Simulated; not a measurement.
CdTe (F-43m), computed twice by G0W0.

```cif
data_structure
_symmetry_space_group_name_H-M 'P 1'
_symmetry_Int_Tables_number 1
_cell_length_a 4.5821
_cell_length_b 4.5821
_cell_length_c 4.5821
_cell_angle_alpha 60.000
_cell_angle_beta 60.000
_cell_angle_gamma 60.000
_cell_volume 68.02
loop_
_atom_site_label
_atom_site_type_symbol
_atom_site_fract_x
_atom_site_fract_y
_atom_site_fract_z
_atom_site_occupancy
Cd1 Cd 0.00000 0.00000 0.00000 1
Te2 Te 0.25000 0.25000 0.25000 1
```

The cell and positions come from the Crystallography Open Database and are kept as given unless a step says otherwise. Spin-orbit coupling is left out unless a run names it. PAW set soft_1, made with PBE.

The first (start PBE, 4×4×4 mesh, 436 empty bands, screening to 200 eV; 1 × NVIDIA H100 80GB HBM3 (shared by 6 runs) with 3 threads of AMD EPYC 7R13 (Zen 3), shared host) gave, on its mesh: starting gap 0.76 eV, G0W0 gap 1.33 eV, RPA ε∞ (mean) 26.19, 26 s.

**Question.** The second changes empty bands from 436 to 203 and screening cutoff (eV) from 200.0 to 120. What does it give?

It gave: starting gap 0.76 eV, G0W0 gap 1.37 eV, RPA ε∞ (mean) 26.22, 21 s. The G0W0 gap moves by +0.04 eV, +0.00 eV from the start and +0.04 eV from the correction. Σc changes by +0.11 eV at the valence top and +0.15 eV at the conduction bottom, and Σx − Vxc between them by +0.00 eV.

Limits: not at the basis limit; mesh may overstate the screening; no spin-orbit coupling; coarse k mesh.

[Paths, hosts, dates, memory and timing lines, banners, echoed tables and standing remarks are left out of the program output.]

[Logs are printed without paths, hosts, clocks, repeated set-up lines and the standing remarks that a program may print on its own settings, such as how far it seeks lower states.]

[Runs of the session that timed out or met a known fault of the program may be left out.]

[Cells called generated may have been cut or substituted from an entry of the Crystallography Open Database or the Materials Project.]

[Hosts, paths, dates, database ids (printed as entryN), source tags and the programs' standing remarks are cut or masked in the printed files.]
